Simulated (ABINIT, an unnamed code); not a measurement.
# Do two plane-wave codes agree on CsCdCl3 (Pm-3m)?, part 2 of 2

Wanted: a cross-check of GW on CsCdCl3 (Pm-3m) between programs and kinds of potentials.

ABINIT 10.8.3 and the unnamed code; LDA and many-body steps on it, plane waves. Known limits of the many-body steps: not at the basis limit; d shell near the gap, gap tends to lie low; no spin-orbit coupling; coarse k mesh.

So far. Step 3 (Screening, 2×2×2 mesh, 196 bands, screening to 141.5 eV): Local fields lower ε∞ by 9 %. On a Γ-centred mesh this coarse the value itself is usually too large, while a short band sum pulls it down. Step 4 (ABINIT, norm-conserving, Godby-Needs plasmon pole): The gap on the mesh goes from 1.51 eV to 3.70 eV, a correction of +2.19 eV.

The database entry behind the starting cell is an old determination (1928), so it need not match the best structure at ambient conditions.

### Step 5. The unnamed code, norm-conserving, Godby-Needs plasmon pole

This step: unnamed code; G0W0 on LDA, plane waves, norm-conserving pseudopotentials.

G0W0 replaces the xc potential by the self-energy, built once from these orbitals. Only a window of levels is corrected, while the sums run over the empty bands that the input names.

input.yaml

```yaml
crystal:
  lattice:
    - [5.2, 0.0, 0.0]
    - [0.0, 5.2, 0.0]
    - [0.0, 0.0, 5.2]
  atoms:
    - { symbol: Cs, position: [0.0, 0.0, 0.0] }
    - { symbol: Cd, position: [0.5, 0.5, 0.5] }
    - { symbol: Cl, position: [0.0, 0.5, 0.5] }
    - { symbol: Cl, position: [0.5, 0.0, 0.5] }
    - { symbol: Cl, position: [0.5, 0.5, 0.0] }
kpoints:
  mp_grid: { grid: [2, 2, 2] }
hamiltonian:
  xc: lda
  pseudopotentials: { kind: nc, accuracy: standard }
scf:
  occupations: { method: fixed }
gw:
  n_empty_bands: 171
  ecut_chi: 141.5
  qp_bands: [v2, c2]
  qp_kpoints: [[0.5, 0.5, 0.5], [0.0, 0.0, 0.0]]
  screening: { model: godby_needs }
  pair_densities: pseudo
  plasmon_pole_fit_frequency: 22.143
basis:
  ecutwfc: 1278.94
```

Run with:

```bash
dft run input.yaml --threads 4 --pin off --max-ram 14745MiB --backend cpu --events-out ev --progress --plain --runs-dir out
```

Numbers of over 12 decimals in the logs are rounded to 6 here.

Output:

```text
Warning: basis.ecutwfc = 1278.94 eV is below the records' recommended 1387.780699 eV, and the density's cutoff is lower with it unless basis.ecutrho_ratio is high enough to keep the records' density cutoff: compare with a run at a higher cutoff
Engine: dft, x86_64-unknown-linux-gnu
Pseudopotentials: kind: nc
Pseudopotential: Cs, nc, valence charge 9, recommended cutoff 653.07327 eV (normal), Cs.nc.paw (PseudoDojo's, or run here from an input of PseudoDojo's; its table is named by hamiltonian.pseudopotentials.accuracy)
Pseudopotential: Cd, nc, valence charge 20, recommended cutoff 1387.780699 eV (normal), Cd.nc.paw (PseudoDojo's, or run here from an input of PseudoDojo's; its table is named by hamiltonian.pseudopotentials.accuracy)
Pseudopotential: Cl, nc, valence charge 7, recommended cutoff 761.918815 eV (normal), Cl.nc.paw (PseudoDojo's, or run here from an input of PseudoDojo's; its table is named by hamiltonian.pseudopotentials.accuracy)
Functional definition: SPW92
  exchange = slater_x
  correlation = pw_c
Crystal: 5 atoms, lattice volume = 140.608 Å³
Basis set: ecut = 1278.94 eV, 14531 PW (Γ)
Bands: 30, of which v1, the nominal top of the filled ones, is band 25 counted from 1 (24 counted from 0)
Symmetry: 48 space group operations
Space group: Pm-3m (ITA 221), of the structure as read, at distance tolerance 5.2e-5 Å
k-points: 4 of 8
Non-local potential: Cs, projectors of the file, l = 0: 2, l = 1: 2, l = 2: 2, l = 3: 2
Non-local potential: Cd, projectors of the file, l = 0: 2, l = 1: 2, l = 2: 2
Non-local potential: Cl, projectors of the file, l = 0: 2, l = 1: 2, l = 2: 2
Initial density: superposition of atomic densities (chi_scale 0.1, normalization cell, long waves kept (reshape's long-wave potential 0.00 eV rms))
Initial wavefunctions: pseudopotential atomic-orbital guess
Functional: x = slater, c = lda
SCF iter   1: F=—  HF=-6755.974578 eV  |F-HF|=—  |Δ(HF+E_count)|=         —  Δρ=5.86e-2  dr2=5.34e0  ethr=3.10e-3  ⟨swp⟩=6.8  Hψ=532  notcnv=0  defer=8
preconditioner: auto → Resta (q_TF=auto, 2.296 Å⁻¹)  ε∞=3.8  [insulator: Δε(μ)=0.915 eV  Ē_g=11.888 eV  n_scr=26 (ndim 8)  ℏωp=19.8 eV  f_vac=0.010  ε∞_Penn≈3.8]
SCF iter   2: F=—  HF=-6754.123156 eV  |F-HF|=—  |Δ(HF+E_count)|=    1.85e0  Δρ=1.48e-2  dr2=6.49e-1  ethr=3.10e-3  ⟨swp⟩=3.5  Hψ=282  notcnv=0  defer=7
SCF iter   3: F=—  HF=-6753.855794 eV  |F-HF|=—  |Δ(HF+E_count)|=   2.67e-1  Δρ=5.66e-3  dr2=1.29e-1  ethr=1.30e-3  ⟨swp⟩=3.5  Hψ=217  notcnv=0  defer=10
SCF iter   4: F=—  HF=-6753.788887 eV  |F-HF|=—  |Δ(HF+E_count)|=   6.69e-2  Δρ=1.58e-3  dr2=6.54e-3  ethr=2.59e-4  ⟨swp⟩=4.2  Hψ=224  notcnv=0  defer=12
SCF iter   5: F=—  HF=-6753.786797 eV  |F-HF|=—  |Δ(HF+E_count)|=   2.09e-3  Δρ=4.81e-4  dr2=2.85e-4  ethr=1.31e-5  ⟨swp⟩=4.2  Hψ=229  notcnv=0  defer=11
SCF iter   6: F=—  HF=-6753.786792 eV  |F-HF|=—  |Δ(HF+E_count)|=   5.26e-6  Δρ=6.39e-5  dr2=4.32e-6  ethr=5.69e-7  ⟨swp⟩=2.2  Hψ=212  notcnv=0  defer=10
SCF iter   7: F=—  HF=-6753.786797 eV  |F-HF|=—  |Δ(HF+E_count)|=   5.04e-6  Δρ=9.81e-6  dr2=1.25e-7  ethr=8.64e-9  ⟨swp⟩=2.5  Hψ=225  notcnv=0  defer=10
SCF iter   8: F=-6753.786797 eV  HF=-6753.786797 eV  |F-HF|=1.38e-9  |Δ(HF+E_count)|=   4.86e-8  Δρ=2.25e-6  dr2=4.93e-9  ethr=2.00e-10  ⟨swp⟩=14.2  Hψ=700  notcnv=0
SCF 1 converged in 8 iterations: F = -6753.786797 eV  dr2 = 4.93e-9
NSCF: frozen V_eff on 4 k-points
G₀W₀ screening: q 1/4
[... further progress lines ...]
SCF converged after 8 iterations
Free energy (F): -6753.786797 eV
Harris-Foulkes:  -6753.786797 eV  (|F-HF|=1.38e-9)
Internal energy: -6753.786797 eV  (E = F + TS)
E sigma→0 (E₀):  -6753.786797 eV
Fermi energy:    3.750167 eV
--- Per-component energies (eV) ---
  E_band       = -627.817095
  E_kinetic    = 2268.773620
  E_local      = -7094.561422  (includes V_loc(G=0)·N_el)
  E_nonlocal   = 378.439718
  E_hartree    = 2421.050790
  E_xc         = -1207.112122
  E_vxc        = -1022.574507  (∫ρ·V_xc dr)
  E_ewald      = -3520.377381
  E_smearing   = -0.000000  (= −TS)
  E_closure    = 0.000000  (closes the sum)
  Σ components = -6753.786797   (vs F -6753.786797, Δ=0.00e0)
--- Band table (eV) ---
  k-point 0: bands = [... 21 lower, 2.8440, 3.1722, 3.1722, 3.1722, 5.2415, 9.3064, 9.6409, 9.6409, ... 1 higher]
  k-point 1: bands = [... 21 lower, 2.8495, 2.8495, 2.9029, 2.9029, 7.9902, 10.6684, 10.9773, 11.4857, ... 1 higher]
  k-point 2: bands = [... 21 lower, 2.6904, 2.6904, 3.4698, 3.7410, 9.7730, 10.7589, 10.7589, 11.4066, ... 1 higher]
  k-point 3: bands = [... 21 lower, 3.4886, 3.4886, 3.7502, 3.7502, 9.3916, 9.3916, 9.3916, 10.9953, ... 1 higher]
--- G₀W₀: ω_p = 22.1430 eV, 8 q-points, 171 empty bands' worth ---
  eigenvalues of the whole cell's RPA ε∞ on this k-mesh (on a slab, of 1 + 4πα/V) = 4.4538, 4.4538, 4.4538; static W/v taken at q = 0 is 0.224526
  GN-PPA: 653266/2352565 pairs with Re ω̃² < 0 across q-mesh
  bands read: the sum over 196 bands ends inside a degenerate multiplet in 2 slots, whose members it reads at an even weight; the widest, k=2: bands 196 to 197 (counted from 1) at 1/2 each
    ik  band        ε_KS         Σx   Σc(E_QP)       V_xc       Z   E_QP_lin       E_QP  E_QP is
     0    24      3.1722   -18.8746     3.3088   -14.3015  0.7798     1.8945     1.9079  root
     0    25      3.1722   -18.8746     3.3088   -14.3015  0.7798     1.8945     1.9079  root
     0    26      5.2415    -8.1755    -3.6977   -13.0930  0.8189     6.4688     6.4612  root
     0    27      9.3064    -3.3585    -3.8014    -7.9831  0.8414    10.1347    10.1296  root
     3    24      3.7502   -21.4440     3.2195   -17.2316  0.7859     2.7502     2.7573  root
     3    25      3.7502   -21.4440     3.2195   -17.2316  0.7859     2.7502     2.7573  root
     3    26      9.3916    -5.0180    -3.9150    -9.9377  0.8290    10.4032    10.3963  root
     3    27      9.3916    -5.0180    -3.9150    -9.9377  0.8290    10.4032    10.3963  root
```

The job ended after 11 s (4 threads of Intel Xeon Platinum 8375C at 2.90GHz (Ice Lake), shared host; peak memory 1.8 GiB; 41 s of CPU time).

This step gave:

```yaml
g0w0_gap_on_the_points_computed: 3.704 eV
starting_gap_on_the_mesh: 1.491 eV
z_at_the_valence_top: 0.7859
z_at_the_conduction_bottom: 0.8189
k_of_the_valence_top: -0.5, -0.5, -0.5
k_of_the_conduction_bottom: 0, 0, 0
gap_by_the_linearised_equation: 3.719 eV
```

Against G0W0 in ABINIT (2×2×2 mesh, 196 bands, screening to 141.5 eV, Godby-Needs plasmon pole), the gap moves by +0.007 eV.

### Step 6. The unnamed code, PAW, contour deformation

This step: G0W0 on LDA, plane waves, PAW.

input.yaml, the sections that differ from step 5:

```yaml
hamiltonian:
  xc: lda
gw:
  n_empty_bands: 171
  ecut_chi: 141.5
  qp_bands: [v2, c2]
  qp_kpoints: [[0.5, 0.5, 0.5], [0.0, 0.0, 0.0]]
  screening: { model: contour_deformation }
# crystal, kpoints, scf: as in step 5
# basis: removed
```

Output:

```text
[...]
Crystal: 5 atoms, lattice volume = 140.608 Å³
Basis set: ecut = 420 eV, 2777 PW (Γ)
Bands: 30, of which v1, the nominal top of the filled ones, is band 25 counted from 1 (24 counted from 0)
Symmetry: 48 space group operations
[...]
k-points: 4 of 8
[...]
SCF iter   1: F=—  HF=-16762.402016 eV  |F-HF|=—  |Δ(HF+E_count)|=         —  Δρ=6.96e-3  dr2=5.90e-2  ethr=1.77e-3  ⟨swp⟩=5.2  Hψ=435  notcnv=0  defer=9
[...]
SCF iter   7: F=-16762.381897 eV  HF=-16762.381897 eV  |F-HF|=1.12e-9  |Δ(HF+E_count)|=   1.32e-8  Δρ=1.94e-6  dr2=8.51e-9  ethr=2.00e-10  ⟨swp⟩=9.8  Hψ=486  notcnv=0
SCF 1 converged in 7 iterations: F = -16762.381897 eV  dr2 = 8.51e-9
[...]
NSCF: frozen V_eff on 4 k-points
G₀W₀ screening: q 1/4
[... further progress lines ...]
SCF converged after 7 iterations
Free energy (F): -16762.381897 eV
[...]
Internal energy: -16762.381897 eV  (E = F + TS)
E sigma→0 (E₀):  -16762.381897 eV
Fermi energy:    3.709527 eV
[...]
--- Band table (eV) ---
  k-point 0: bands = [... 21 lower, 2.7984, 3.1281, 3.1281, 3.1281, 5.2007, 9.2629, 9.5938, 9.5938, ... 1 higher]
  k-point 1: bands = [... 21 lower, 2.8044, 2.8044, 2.8583, 2.8583, 7.9516, 10.6233, 10.9302, 11.4365, ... 1 higher]
  k-point 2: bands = [... 21 lower, 2.6456, 2.6456, 3.4248, 3.7003, 9.7361, 10.7156, 10.7156, 11.3597, ... 1 higher]
  k-point 3: bands = [... 21 lower, 3.4436, 3.4436, 3.7095, 3.7095, 9.3465, 9.3465, 9.3465, 10.9493, ... 1 higher]
--- G₀W₀: contour deformation, 7 samples at zero and on the imaginary axis and 1 off it, 8 q-points, 171 empty bands' worth ---
[...]
0    24      3.1281   -21.1456     3.3362   -16.9781  0.7369     2.2696     2.2969  root
     0    25      3.1281   -21.1456     3.3362   -16.9781  0.7369     2.2696     2.2969  root
     0    26      5.2007    -9.7721    -3.8624   -14.7836  0.7821     6.4047     6.3498  root
     0    27      9.2629    -4.5559    -3.8494    -9.3177  0.8045    10.2073    10.1754  root
     3    24      3.7095   -24.4220     3.1762   -20.7076  0.7427     3.1615     3.1714  root
     3    25      3.7095   -24.4220     3.1762   -20.7076  0.7427     3.1615     3.1714  root
     3    26      9.3465    -5.9776    -3.9988   -11.0037  0.7906    10.4173    10.3738  root
     3    27      9.3465    -5.9776    -3.9988   -11.0037  0.7906    10.4173    10.3738  root
```

Run time: 5.4 s. Hardware: 4 threads; peak memory 0.78 GiB.

This step gave:

- G0W0 gap on the points computed: 3.178 eV
- starting gap on the mesh: 1.491 eV
- Z at the valence top: 0.7427
- Z at the conduction bottom: 0.7821
- k of the valence top: -0.5, -0.5, -0.5
- k of the conduction bottom: 0, 0, 0
- gap by the linearised equation: 3.243 eV

Against G0W0 in ABINIT (2×2×2 mesh, 196 bands, screening to 141.5 eV, Godby-Needs plasmon pole), the gap moves by −0.519 eV.

### Step 7. The unnamed code, norm-conserving, contour deformation

This step: G0W0 on LDA, plane waves, norm-conserving pseudopotentials.

Edit input.yaml of step 6 so:

```diff
@@ -15,2 +15,3 @@
   xc: lda
+  pseudopotentials: { kind: nc, accuracy: standard }
 scf:
@@ -23 +24,4 @@
   screening: { model: contour_deformation }
+  pair_densities: pseudo
+basis:
+  ecutwfc: 1278.94
```

Output:

```text
[...]
Crystal: 5 atoms, lattice volume = 140.608 Å³
Basis set: ecut = 1278.94 eV, 14531 PW (Γ)
Bands: 30, of which v1, the nominal top of the filled ones, is band 25 counted from 1 (24 counted from 0)
Symmetry: 48 space group operations
[...]
k-points: 4 of 8
[...]
0    26      5.2415    -8.1755    -3.8090   -13.0930  0.7817     6.3997     6.3499  root
     0    27      9.3064    -3.3585    -3.8449    -7.9831  0.8039    10.1079    10.0861  root
     3    24      3.7502   -21.4440     3.2850   -17.2316  0.7413     2.7879     2.8228  root
     3    25      3.7502   -21.4440     3.2850   -17.2316  0.7413     2.7879     2.8228  root
     3    26      9.3916    -5.0180    -3.9799    -9.9377  0.7897    10.3662    10.3314  root
     3    27      9.3916    -5.0180    -3.9799    -9.9377  0.7897    10.3662    10.3314  root
[key lines of the parts left out:]
SCF converged after 8 iterations
Free energy (F): -6753.786797 eV
Fermi energy:    3.750167 eV
```

Wall time 12 s (4 threads); peak memory 1.8 GiB; 44 s of CPU time.

This step gave:

* G0W0 gap on the points computed: 3.527 eV
* starting gap on the mesh: 1.491 eV
* k of the valence top: -0.5, -0.5, -0.5
* k of the conduction bottom: 0, 0, 0
* gap by the linearised equation: 3.612 eV

Against G0W0 in the unnamed code (2×2×2 mesh, 196 bands, screening to 141.5 eV, contour deformation), the gap moves by +0.349 eV.

### Step 8. The runs together

Times are wall times on the hardware named with each run, good to a factor of about two. A run's time includes the screening step that it read.

| run | mesh | bands | screening cutoff (eV) | DFT gap (eV) | gap on the mesh (eV) | direct (eV) | ε∞ used | time |
| --- | --- | --- | --- | --- | --- | --- | --- | --- |
| ABINIT, norm-conserving, Godby-Needs plasmon pole | 2×2×2 | 196 | 141.5 | 1.511 | 3.697 | 4.557 | 4.54 | - |
| unnamed code, norm-conserving, Godby-Needs plasmon pole | 2×2×2 | 196 | 141.5 | 1.491 | 3.704 | - | 4.45 | 11 s |
| unnamed code, PAW, contour deformation | 2×2×2 | 196 | 141.5 | 1.491 | 3.178 | - | 4.46 | 5.4 s |
| unnamed code, norm-conserving, contour deformation | 2×2×2 | 196 | 141.5 | 1.491 | 3.527 | - | 4.45 | 12 s |

### Step 9. Outcome

| Property | Result |
| --- | --- |
| ABINIT, norm-conserving, Godby-Needs plasmon pole | 3.697 eV |
| unnamed code, norm-conserving, Godby-Needs plasmon pole | 3.704 eV |
| unnamed code, PAW, contour deformation | 3.178 eV |
| unnamed code, norm-conserving, contour deformation | 3.527 eV |
| known limits | not at the basis limit; d shell near the gap, gap tends to lie low; no spin-orbit coupling; coarse k mesh |

**Reading.** The unnamed code, norm-conserving, Godby-Needs plasmon pole lies +0.007 eV from ABINIT, norm-conserving, Godby-Needs plasmon pole; the starts differ by −0.019 eV and the shifts by +0.026 eV. The unnamed code solves the quasiparticle equation for its root while ABINIT linearises it; linearised, the unnamed code gives 3.719 eV, +0.022 eV from ABINIT. The unnamed code, PAW, contour deformation lies −0.519 eV from ABINIT, norm-conserving, Godby-Needs plasmon pole; the starts differ by −0.020 eV and the shifts by −0.499 eV. The unnamed code solves the quasiparticle equation for its root while ABINIT linearises it; linearised, the unnamed code gives 3.243 eV, −0.454 eV from ABINIT. The unnamed code, norm-conserving, contour deformation lies −0.170 eV from ABINIT, norm-conserving, Godby-Needs plasmon pole; the starts differ by −0.019 eV and the shifts by −0.150 eV. The unnamed code solves the quasiparticle equation for its root while ABINIT linearises it; linearised, the unnamed code gives 3.612 eV, −0.085 eV from ABINIT. Rows with PAW differ in potentials and in the treatment of core-valence exchange; only pairs with norm-conserving files and the same frequency model test the programs themselves. The unnamed code builds its density on the GW mesh itself and its time holds the whole chain; ABINIT read a density from a denser mesh. Bands and cutoff are finite, so the gap is not at the basis limit. The miss can reach some tenths of an eV and take either sign; the mesh is an error of its own. In the G0W0 runs levels were corrected at 2 k points alone, so a gap called «on the mesh» is the least over those, and an edge elsewhere would be missed. The 2×2×2 mesh is coarse for this cell (its supercell is 10 Å along the shortest edge). The RPA ε∞ on it, from the LDA start, is 4.45; such meshes misread the long-range screening, most where the gap is narrow. This is the ideal cubic cell; many perovskites, halides above all, are cubic only on average, and local tilts or off-centring can widen the gap. A d shell, filled or nearly so, lies near the gap. One-shot GW converges very slowly in bands there, not always from below, and on a semilocal start the gap tends to come out low; starts rich in exact exchange can overshoot instead. The many-body steps are scalar-relativistic: spin-orbit coupling is not in them.

[Paths, hosts, dates, memory and timing lines, banners, echoed tables and standing remarks are left out of the program output.]

[Logs are printed without paths, hosts, clocks, repeated set-up lines and the standing remarks that a program may print on its own settings, such as how far it seeks lower states.]

[Runs of the session that timed out or met a known fault of the program may be left out.]

[Hosts, paths, dates, database ids (printed as entryN), source tags and the programs' standing remarks are cut or masked in the printed files.]

[G0W0 gaps are taken among the corrected bands and points alone; a level outside them can change the order at an edge.]

[Where the unnamed code stands beside ABINIT at settings called matched, ABINIT's density can come from a denser mesh and the files from another edition; pairs whose starting gaps differed by over 0.03 eV were left out, so agreement reads better than it is.]
